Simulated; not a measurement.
# InSe (layers cut from the bulk crystal): band gap by G0W0 on PBE, part 2 of 2

Aim: the quasiparticle gap of InSe (layers cut from the bulk crystal), starting from PBE.

PBE, then G0W0 on it, plane waves, PAW. Known limits of the many-body steps: finite bands, screening cutoff and k mesh; no spin-orbit coupling in G0W0; d shells not analysed; screening cutoff under 40 eV in some runs.

So far. Step 2 (Relaxation): The program's warnings for this run: band table not solved further. Step 3 (Bands along the symmetry lines): Over mesh and path the gap is 1.031 eV, from k = (0.067, 0.067, 0.000) to k = Γ. The least direct gap found is 1.097 eV, at k = Γ. On the 6×6×1 mesh alone the same run gives 1.083 eV, so that mesh misses an edge of PBE: 1.083 − 1.031 = +0.052 eV.

## 4. G0W0 on the 6×6×1 mesh

G0W0 replaces the xc potential by a self-energy built once from the orbitals of the start. Levels are corrected in the window of bands that the input names, at points of the mesh.

This step: G0W0 on PBE, plane waves, PAW.

input.yaml

```yaml
crystal:
  lattice:
    - [4.0332661517, 0.0, 0.0]
    - [-2.0166330758, 3.4929109476, 0.0]
    - [0.0, 0.0, 50.6]
  atoms:
    - { symbol: Se, position: [0.3333333333, 0.6666666667, 0.3646777383] }
    - { symbol: In, position: [0.6666666667, 0.3333333333, 0.3901887342] }
    - { symbol: In, position: [0.6666666667, 0.3333333333, 0.4454208876] }
    - { symbol: Se, position: [0.3333333333, 0.6666666667, 0.4708554273] }
    - { symbol: Se, position: [0.6666666667, 0.3333333333, 0.5291778991] }
    - { symbol: In, position: [0.0, 0.0, 0.5545785117] }
    - { symbol: In, position: [0.0, 0.0, 0.6098095269] }
    - { symbol: Se, position: [0.6666666667, 0.3333333333, 0.6353222617] }
  periodic: [true, true, false]
kpoints:
  mp_grid: { grid: [6, 6, 1] }
hamiltonian:
  xc: pbe
scf:
  occupations: { method: fixed }
  convergence: { dr2_threshold: 1.0e-10 }
gw:
  n_empty_bands: 947
  ecut_chi: 70.0
  qp_bands: [v2, c2]
  qp_kpoints: band_edges
  screening: { model: contour_deformation }
```

The run is started by

```
$ dft run input.yaml --threads 3 --pin off --max-ram 92160MiB --backend cuda --events-out ev --progress --plain --runs-dir out --devices 1 --max-vram 13GiB
```

Numbers of over 12 decimals in the logs are rounded to 6 here.

The program printed:

```text
GPUs: using 1 of 1 available (devices: 1).
[...]
GPU FFT provider: cuFFT
GPU libraries: cuBLAS 13.8.2, cuFFT 12.4.0, cuSOLVER 12.3.4
Crystal: 8 atoms, lattice volume = 712.845 Å³
Basis set: ecut = 420 eV, 13993 PW (Γ)
Bands: 70, of which v1, the nominal top of the filled ones, is band 58 counted from 1 (57 counted from 0)
Symmetry: 6 space group operations
[...]
k-points: 7 of 36 (time reversal used)
[...]
GPU buffer pool allocated for 262440 grid points (all kernels)
[...]
SCF iter   1: F=—  HF=-44271.809390 eV  |F-HF|=—  |Δ(HF+E_count)|=         —  Δρ=1.20e-3  dr2=7.25e-2  ethr=1.77e-3  ⟨swp⟩=6.4  Hψ=1794  notcnv=0  defer=69
[...]
SCF iter  15: F=-44271.801362 eV  HF=-44271.801362 eV  |F-HF|=0.00e0  |Δ(HF+E_count)|=  1.09e-10  Δρ=4.36e-8  dr2=3.06e-11  ethr=1.00e-12  ⟨swp⟩=20.3  Hψ=3196  notcnv=0
SCF 1 converged in 15 iterations: F = -44271.801362 eV  dr2 = 3.06e-11
[...]
the band table was solved once the SCF had ended and its energy, with any forces and stress, was formed, with the checks that follow a solve (2361 applications of the Hamiltonian). They found nothing against the state; the energy, forces and stress were not computed again (output.eigenvalues in the input reference)
[...]
G₀W₀ screening: q 1/7
[... further progress lines ...]
SCF converged after 15 iterations
Free energy (F): -44271.801362 eV
[...]
Internal energy: -44271.801362 eV  (E = F + TS)
E sigma→0 (E₀):  -44271.801362 eV
Fermi energy:    -5.677785 eV
[...]
--- Band table (eV; the first three rows and the last of 7) ---
  k-point 0: bands = [... 54 lower, -6.4078, -6.3559, -6.3559, -5.6915, -4.5948, -3.8821, -3.1677, -3.0947, ... 8 higher]
  k-point 1: bands = [... 54 lower, -6.6897, -6.6009, -6.1433, -5.6778, -3.5629, -3.3197, -2.5209, -2.4393, ... 8 higher]
  k-point 2: bands = [... 54 lower, -7.1649, -7.0430, -6.4197, -6.2625, -3.6528, -3.5203, -3.3304, -3.1617, ... 8 higher]
  k-point 6: bands = [... 54 lower, -7.3822, -7.2602, -7.0696, -6.9049, -3.4910, -3.4041, -2.9002, -2.8605, ... 8 higher]
  ° read free of the cell's end (the report's vacuum.weakly_bound_levels)
--- G₀W₀: contour deformation, 7 samples at zero and on the imaginary axis and 2 off it, 36 q-points, 947 empty bands' worth ---
  eigenvalues of the whole cell's RPA ε∞ on this k-mesh (on a slab, of 1 + 4πα/V) = 1.2839, 3.3744, 3.3744; static W/v taken at q = 0 is 0.433254
  gw.qp_kpoints: band_edges: 6 of 7 stored k-points solved, in 1 pass; an edge of the gap read off the rows below is read off those points alone
    valence top: of the k-points left out ik 5 came nearest to being solved in a further pass, in band 58 (counted from 1, as in the quasiparticle table): it holds the edge there only if its correction is more favourable than any solved in that band by at least 0.922 eV; those differ by 0.177 eV
    conduction bottom: of the k-points left out ik 5 came nearest to being solved in a further pass, in band 59 (counted from 1, as in the quasiparticle table): it holds the edge there only if its correction is more favourable than any solved in that band by at least 1.122 eV; those differ by 0.357 eV
    ik  band        ε_KS         Σx   Σc(E_QP)       V_xc       Z   E_QP_lin       E_QP  E_QP is
     0    57     -6.3559   -17.9434     1.7714   -15.6742  0.7417    -6.8600    -6.8536  root
     0    58     -5.6915   -15.2975     1.0266   -13.8347  0.7490    -6.1318    -6.1277  root
     0    59     -4.5948   -10.3834    -2.7532   -13.4877  0.7741    -4.2418    -4.2437  root
     0    60     -3.8821   -10.6341    -2.9010   -14.0004  0.7602    -3.4234    -3.4169  root
     1    57     -6.1433   -15.5834     1.4302   -13.5852  0.7409    -6.7310    -6.7112  root
     1    58     -5.6778   -16.0733     1.2469   -14.3284  0.7483    -6.1814    -6.1758  root
     1    59     -3.5629   -10.8789    -3.1123   -14.4986  0.7629    -3.0504    -3.0556  root
     1    60     -3.3197   -10.8064    -3.2356   -14.5866  0.7570    -2.7669    -2.7751  root
     2    57     -6.4197   -15.5713     1.4349   -13.5494  0.7413    -7.0175    -7.0067  root
     2    58     -6.2625   -15.6000     1.3471   -13.6848  0.7452    -6.8394    -6.8306  root
     2    59     -3.6528    -7.6528    -3.2907   -11.2463  0.7774    -3.3481    -3.3500  root
     2    60     -3.5203    -9.3522    -3.3035   -13.1068  0.7669    -3.0647    -3.0691  root
     3    57     -6.9362   -15.1159     1.5318   -12.9583  0.7375    -7.5751    -7.5620  root
     3    58     -6.8173   -15.0337     1.4454   -12.9752  0.7416    -7.4424    -7.4304  root
     3    59     -3.9274    -8.7597    -3.2011   -12.3200  0.7756    -3.5658    -3.5682  root
     3    60     -3.8491    -8.6293    -3.1543   -12.1248  0.7728    -3.5056    -3.5079  root
     4    57     -6.1530   -15.7522     1.3876   -13.7960  0.7439    -6.7319    -6.7215  root
     4    58     -6.0266   -16.0821     1.3826   -14.1558  0.7454    -6.5779    -6.5703  root
     4    59     -3.0546   -10.8500    -3.4361   -14.8695  0.7558    -2.4630    -2.4712  root
     4    60     -2.9165   -10.9436    -3.4958   -15.0388  0.7524    -2.3063    -2.3171  root
     6    57     -7.0696   -14.8472     1.4051   -12.7910  0.7453    -7.7340    -7.7207  root
     6    58     -6.9049   -15.4781     1.5238   -13.3415  0.7432    -7.5294    -7.5177  root
     6    59     -3.4910    -7.1473    -3.1792   -10.5523  0.7737    -3.2641    -3.2651  root
     6    60     -3.4041    -7.0168    -3.1717   -10.4014  0.7729    -3.1902    -3.1912  root
```

The job ended after 86 s (1 × NVIDIA H100 80GB HBM3 (shared by 6 runs) with 3 threads of AMD EPYC 7R13 (Zen 3), shared host; peak memory 4.2 GiB; 2 min of CPU time).

This step gave:

```
bands summed                                    : 1005
plane waves in the screening matrix             : 951
q-points in the mesh                            : 36
G0W0 gap over the corrected points              : 1.884 eV
k of the valence top                            : 0, 0, 0
k of the conduction bottom                      : 0, 0, 0
starting gap on the mesh                        : 1.083 eV
Z at the valence top                            : 0.7490
Z at the conduction bottom                      : 0.7741
least direct G0W0 gap over the corrected points : 1.884 eV
```

Over 6 of 7 irreducible mesh points the G0W0 gap is 1.884 eV, direct, at k = Γ. The PBE gap of this run on the mesh is 1.083 eV. Other states bound it: the two that bound the G0W0 gap lie 1.097 eV apart in PBE, so state for state the correction is 1.884 − 1.097 = +0.787 eV, while gap against gap it is 1.884 − 1.083 = +0.801 eV.

Labels follow the order of the start: v1 is the top filled band, c1 the lowest empty one; levels that stay degenerate share a row, the window can cut a multiplet, doubted levels are not marked in this list, bands outside the window were not corrected, and the list may be a part of the corrected levels. The levels before and after the correction (eV, zero at the valence-band top of each column):

```csv
,conduction bottom,valence top
Kohn-Sham,1.08,0.00
G0W0,1.88,0.00
```

```csv
,level,occupation,energy (eV)
Kohn-Sham,Γ v2,2,-0.678
Kohn-Sham,Γ v1,2,-0.014
Kohn-Sham,Γ c1,0,1.083
Kohn-Sham,Γ c2,0,1.796
G0W0,Γ v2,2,-0.726
G0W0,Γ v1,2,0.000
G0W0,Γ c1,0,1.884
G0W0,Γ c2,0,2.711
```

The parts of the quasiparticle energy for the two states that bound the G0W0 gap, in eV on the run's own scale (QP = start + Σx + Σc − Vxc, with Σc at the quasiparticle energy):

```csv
edge,k,band,start,Σx,Σc,Vxc,Z,QP
valence top,Γ,58,−5.691,−15.297,1.027,−13.835,0.749,−6.128
conduction bottom,Γ,59,−4.595,−10.383,−2.753,−13.488,0.774,−4.244
```

## 5. Spin-orbit coupling

This run has two-component orbitals with spin-orbit coupling.

This step: DFT, PBE with spin-orbit coupling, plane waves, PAW.

input.yaml, the sections that differ from step 4:

```yaml
kpoints:
  mp_grid: { grid: [6, 6, 1] }
  band_path:
    path:
      - [0.0, 0.0, 0.0]
      - [0.5, 0.0, 0.0]
      - [0.3333333333, 0.3333333333, 0.0]
      - [0.0666666667, 0.0666666667, 0.0]
    npoints: 1
scf:
  occupations: { method: fermi_dirac, width: 0.02 }
  n_extra_bands: 12
magnetization:
  noncollinear: true
  spin_orbit: true
output:
  eigenvalues: true
  forces: true
  stress: true
# crystal, hamiltonian: as in step 4
# gw: removed
```

The program printed:

```text
[...]
GPUs: using 1 of 1 available (devices: 1).
[...]
non-collinear run that drives no moment, with spin-orbit: no starting moment large enough to seed its density (crystal.atoms[].spin), no starting occupations that ask for one, no magnetisation constraint and no magnetic field, so the semilocal B_xc is pinned to zero
[...]
GPU FFT provider: cuFFT
GPU libraries: cuBLAS 13.8.2, cuFFT 12.4.0, cuSOLVER 12.3.4
Crystal: 8 atoms, lattice volume = 712.845 Å³
Basis set: ecut = 420 eV, 13993 PW (Γ), exchange–correlation on 54×54×720 points (8 copies of the dense FFT grid, shifted against one another)
Bands: 128, of which v1, the nominal top of the filled ones, is band 116 counted from 1 (115 counted from 0)
Symmetry: 6 space group operations + 6 with time reversal
[...]
k-points: 7 of 36 (time reversal used)
Projection manifold: j_resolved (fully-relativistic pseudo-atomic orbitals)
[...]
GPU buffer pool allocated for 262440 grid points (all kernels)
[...]
SCF iter   1: F=—  HF=-44281.069643 eV  |F-HF|=—  |Δ(HF+E_count)|=         —  Δρ=1.71e-2  dr2=4.00e0  dr2_m=0.00e0 (ungated)  ethr=3.10e-3  |M|=0.00e0 ∫|m|=0.00e0 μB  |m|>n=0.0e0 m-floor=0.0e0 τ_xc=0.0e0  β_m=0.30  ⟨swp⟩=10.7  Hψ=5697  notcnv=0
[...]
spin=Noncollinear: Resta preconditioning applied to the charge; magnetization (m_x, m_y, m_z) channels mix plain (no charge-response kernel on spin).
[...]
site 3: m = (+0.0000, +0.0000, +0.0000) μB, |m| = 0.0000 μB  (R = 1.10 Å)
  site 4: m = (+0.0000, +0.0000, +0.0000) μB, |m| = 0.0000 μB  (R = 1.10 Å)
  site 5: m = (+0.0000, +0.0000, +0.0000) μB, |m| = 0.0000 μB  (R = 1.10 Å)
  site 6: m = (+0.0000, +0.0000, +0.0000) μB, |m| = 0.0000 μB  (R = 1.10 Å)
  site 7: m = (+0.0000, +0.0000, +0.0000) μB, |m| = 0.0000 μB  (R = 1.10 Å)
Free energy (F): -44280.148875 eV
[...]
Internal energy: -44280.148875 eV  (E = F + TS)
E sigma→0 (E₀):  -44280.148875 eV
Fermi energy:    -5.101458 eV
[...]
--- Forces (eV/Å), atoms counted from 1 ---
  atom   1  Se     0.00000000    -0.00000000    -0.07298912
  atom   2  In    -0.00000000     0.00000000    -0.06060924
  atom   3  In    -0.00000000     0.00000000    -0.00934529
  atom   4  Se     0.00000000    -0.00000000    -0.02701376
  atom   5  Se     0.00000000    -0.00000000     0.02342673
  atom   6  In    -0.00000000     0.00000000     0.01295822
  atom   7  In    -0.00000000    -0.00000000     0.06051372
  atom   8  Se     0.00000000     0.00000000     0.07303553
  max |Σ_I F_I| component: 2.32e-5 eV/Å
--- 2D stress c σ (N/m, compression-positive) ---
        2.490509      -0.000000       0.000000
       -0.000000       2.490509       0.000000
        0.000000       0.000000       0.000000
  P = ½ c Tr σ = 2.4905 N/m
--- Band table (eV; the first three rows and the last of 7) ---
  k-point 0: bands = [... 112 lower, -6.2098, -6.2098, -5.6487, -5.6487, -4.5855, -4.5855, -3.8749, -3.8749, ... 8 higher]
  k-point 1: bands = [... 112 lower, -6.1151, -6.1133, -5.6609, -5.6555, -3.5544, -3.5540, -3.3156, -3.3110, ... 8 higher]
  k-point 2: bands = [... 112 lower, -6.4046, -6.3979, -6.2483, -6.2427, -3.6597, -3.6446, -3.5199, -3.5074, ... 8 higher]
  k-point 6: bands = [... 112 lower, -7.1150, -7.0185, -6.9340, -6.8708, -3.5035, -3.4669, -3.4066, -3.3884, ... 8 higher]
[key lines of the parts left out:]
SCF converged after 13 iterations
Magnetization: |M| = 0.0000 μB,  M = (+0.0000, +0.0000, +0.0000) μB
```

Wall time 8.9 s (1 × NVIDIA H100 80GB HBM3 (shared by 6 runs) with 3 threads); peak memory 1.4 GiB.

Numbers from this step:

| Property | Result |
| --- | --- |
| gap | 1.014 eV |
| valence top at | k = (0.067, 0.067, 0.000) |
| conduction bottom at | Γ |
| least direct gap | 1.063 eV |
| cell height | 50.60 Å |
| thickness between outer atoms | 13.69 Å |
| ionisation potential (top face) | 5.601 eV |
| electron affinity (top face) | 4.587 eV |

Over mesh and listed points the gap is 1.014 eV, from k = (0.067, 0.067, 0.000) to k = Γ. The least direct gap found is 1.063 eV, at k = Γ. On the 6×6×1 mesh alone the same run gives 1.063 eV, so that mesh misses an edge of PBE+SOC: 1.063 − 1.014 = +0.049 eV. PBE+SOC against PBE: 1.014 − 1.031 = −0.017 eV, with the same mesh, set of files (read in its fully relativistic form for the spin-orbit run) and cutoff, and both edges at the same k points. The spin-orbit run sees mesh and listed points alone, so its gap is an upper bound: the coupling can move an edge off these points, the more so as this crystal has no centre of inversion, and the change over the zone, its sign included where it is small, is not known.

## 6. The runs together

Each gap is the least one over the points named; times are wall times on shared hosts, not benchmarks. A G0W0 time includes the run's own self-consistent start. Runs with listed points see these and the mesh alone, so an edge that moves elsewhere is missed. Rows marked * are further runs, not shown as steps, whose inputs differ from the G0W0 step on the same start in the columns given; solver thresholds can differ too.

```csv
level,mesh,"files, cutoff","bands summed, screening",points,gap (eV),valence top,conduction bottom,least direct gap (eV),time
PBE,6×6×1,"soft_2 PAW, 420 eV",-,mesh and path,1.031,"(0.067, 0.067, 0.000)",Γ,1.097,7.1 s
PBE+SOC,6×6×1,"soft_2 PAW, 420 eV",-,mesh and listed points,1.014,"(0.067, 0.067, 0.000)",Γ,1.063,8.9 s
G0W0@PBE*,6×6×1,"soft_2 PAW, 420 eV","437, 38 eV",6 of 7 irreducible mesh points,1.870,Γ,Γ,1.870,48 s
G0W0@PBE,6×6×1,"soft_2 PAW, 420 eV","1005, 70 eV",6 of 7 irreducible mesh points,1.884,Γ,Γ,1.884,86 s
```

## 7. What came out

```
PBE gap over mesh and path                       : 1.031 eV, from k = (0.067, 0.067, 0.000) to k = Γ
G0W0@PBE gap over 6 of 7 irreducible mesh points : 1.884 eV, direct, at k = Γ
PBE+SOC gap over mesh and listed points          : 1.014 eV
GW settings                                      : 6×6×1 mesh, 947 empty bands, screening to 70 eV
known limits                                     : finite bands, screening cutoff and k mesh; no spin-orbit coupling in G0W0; d shells not analysed; screening cutoff under 40 eV in some runs
```

Over 6 of 7 irreducible mesh points the G0W0 gap is 1.884 eV, direct, at k = Γ. The PBE gap of this run on the mesh is 1.083 eV. Other states bound it: the two that bound the G0W0 gap lie 1.097 eV apart in PBE, so state for state the correction is 1.884 − 1.097 = +0.787 eV, while gap against gap it is 1.884 − 1.083 = +0.801 eV. The valence state moves by −6.128 − (−5.691) = −0.437 eV and the conduction state by −4.244 − (−4.595) = +0.351 eV, on the run's own scale; with 437 bands the edge states move by −0.163 and +0.611 eV, so the split between the edges depends on the bands and cutoff. Over mesh and path, PBE puts the valence top at k = (0.067, 0.067, 0.000), where no G0W0 correction was computed. The G0W0 gap over the whole zone is therefore not known from this run; at its settings it can only be equal to or under the 1.884 eV found, and no correction is carried over from another point. For the start itself the gap is 1.031 eV over mesh and path and 1.083 eV on the mesh of the G0W0 run. From 437 bands and 38 eV to 1005 bands and 70 eV the gap moves by 1.884 − 1.870 = +0.014 eV; bands and screening cutoff rise together, so their parts are not told apart. Two runs can't test a law of convergence, so the limit is not known. PBE+SOC against PBE: 1.014 − 1.031 = −0.017 eV, with the same mesh, set of files (read in its fully relativistic form for the spin-orbit run) and cutoff, and both edges at the same k points. The spin-orbit run sees mesh and listed points alone, so its gap is an upper bound: the coupling can move an edge off these points, the more so as this crystal has no centre of inversion, and the change over the zone, its sign included where it is small, is not known. What spin-orbit coupling does to the G0W0 levels was not computed, so no sum with the G0W0 gap is formed. The G0W0 runs are scalar-relativistic. One-shot GW is known to converge slowly in bands for compounds with shallow d shells. The cell holds In; the filling of the d shell and its place against the gap were not analysed here. No pair of G0W0 runs that differ in the mesh alone is shown (6×6×1 is a supercell whose nearest images lie 24 Å apart), so the error from the mesh is not known here. G0W0 is shown with one set of atomic data (soft_2 PAW), so the error from the files is not known here. A screening cutoff under 40 eV is crude: G0W0@PBE with 437 bands at 38 eV.

[Paths, hosts, dates, memory and timing lines, banners, echoed tables and standing remarks are left out of the program output.]

[Logs are printed without paths, hosts, clocks, repeated set-up lines and the standing remarks that a program may print on its own settings, such as how far it seeks lower states.]

[Runs of the session that timed out or met a known fault of the program may be left out.]

[Cells called generated may have been cut or substituted from an entry of the Crystallography Open Database or the Materials Project.]

[Hosts, paths, dates, database ids (printed as entryN), source tags and the programs' standing remarks are cut or masked in the printed files.]
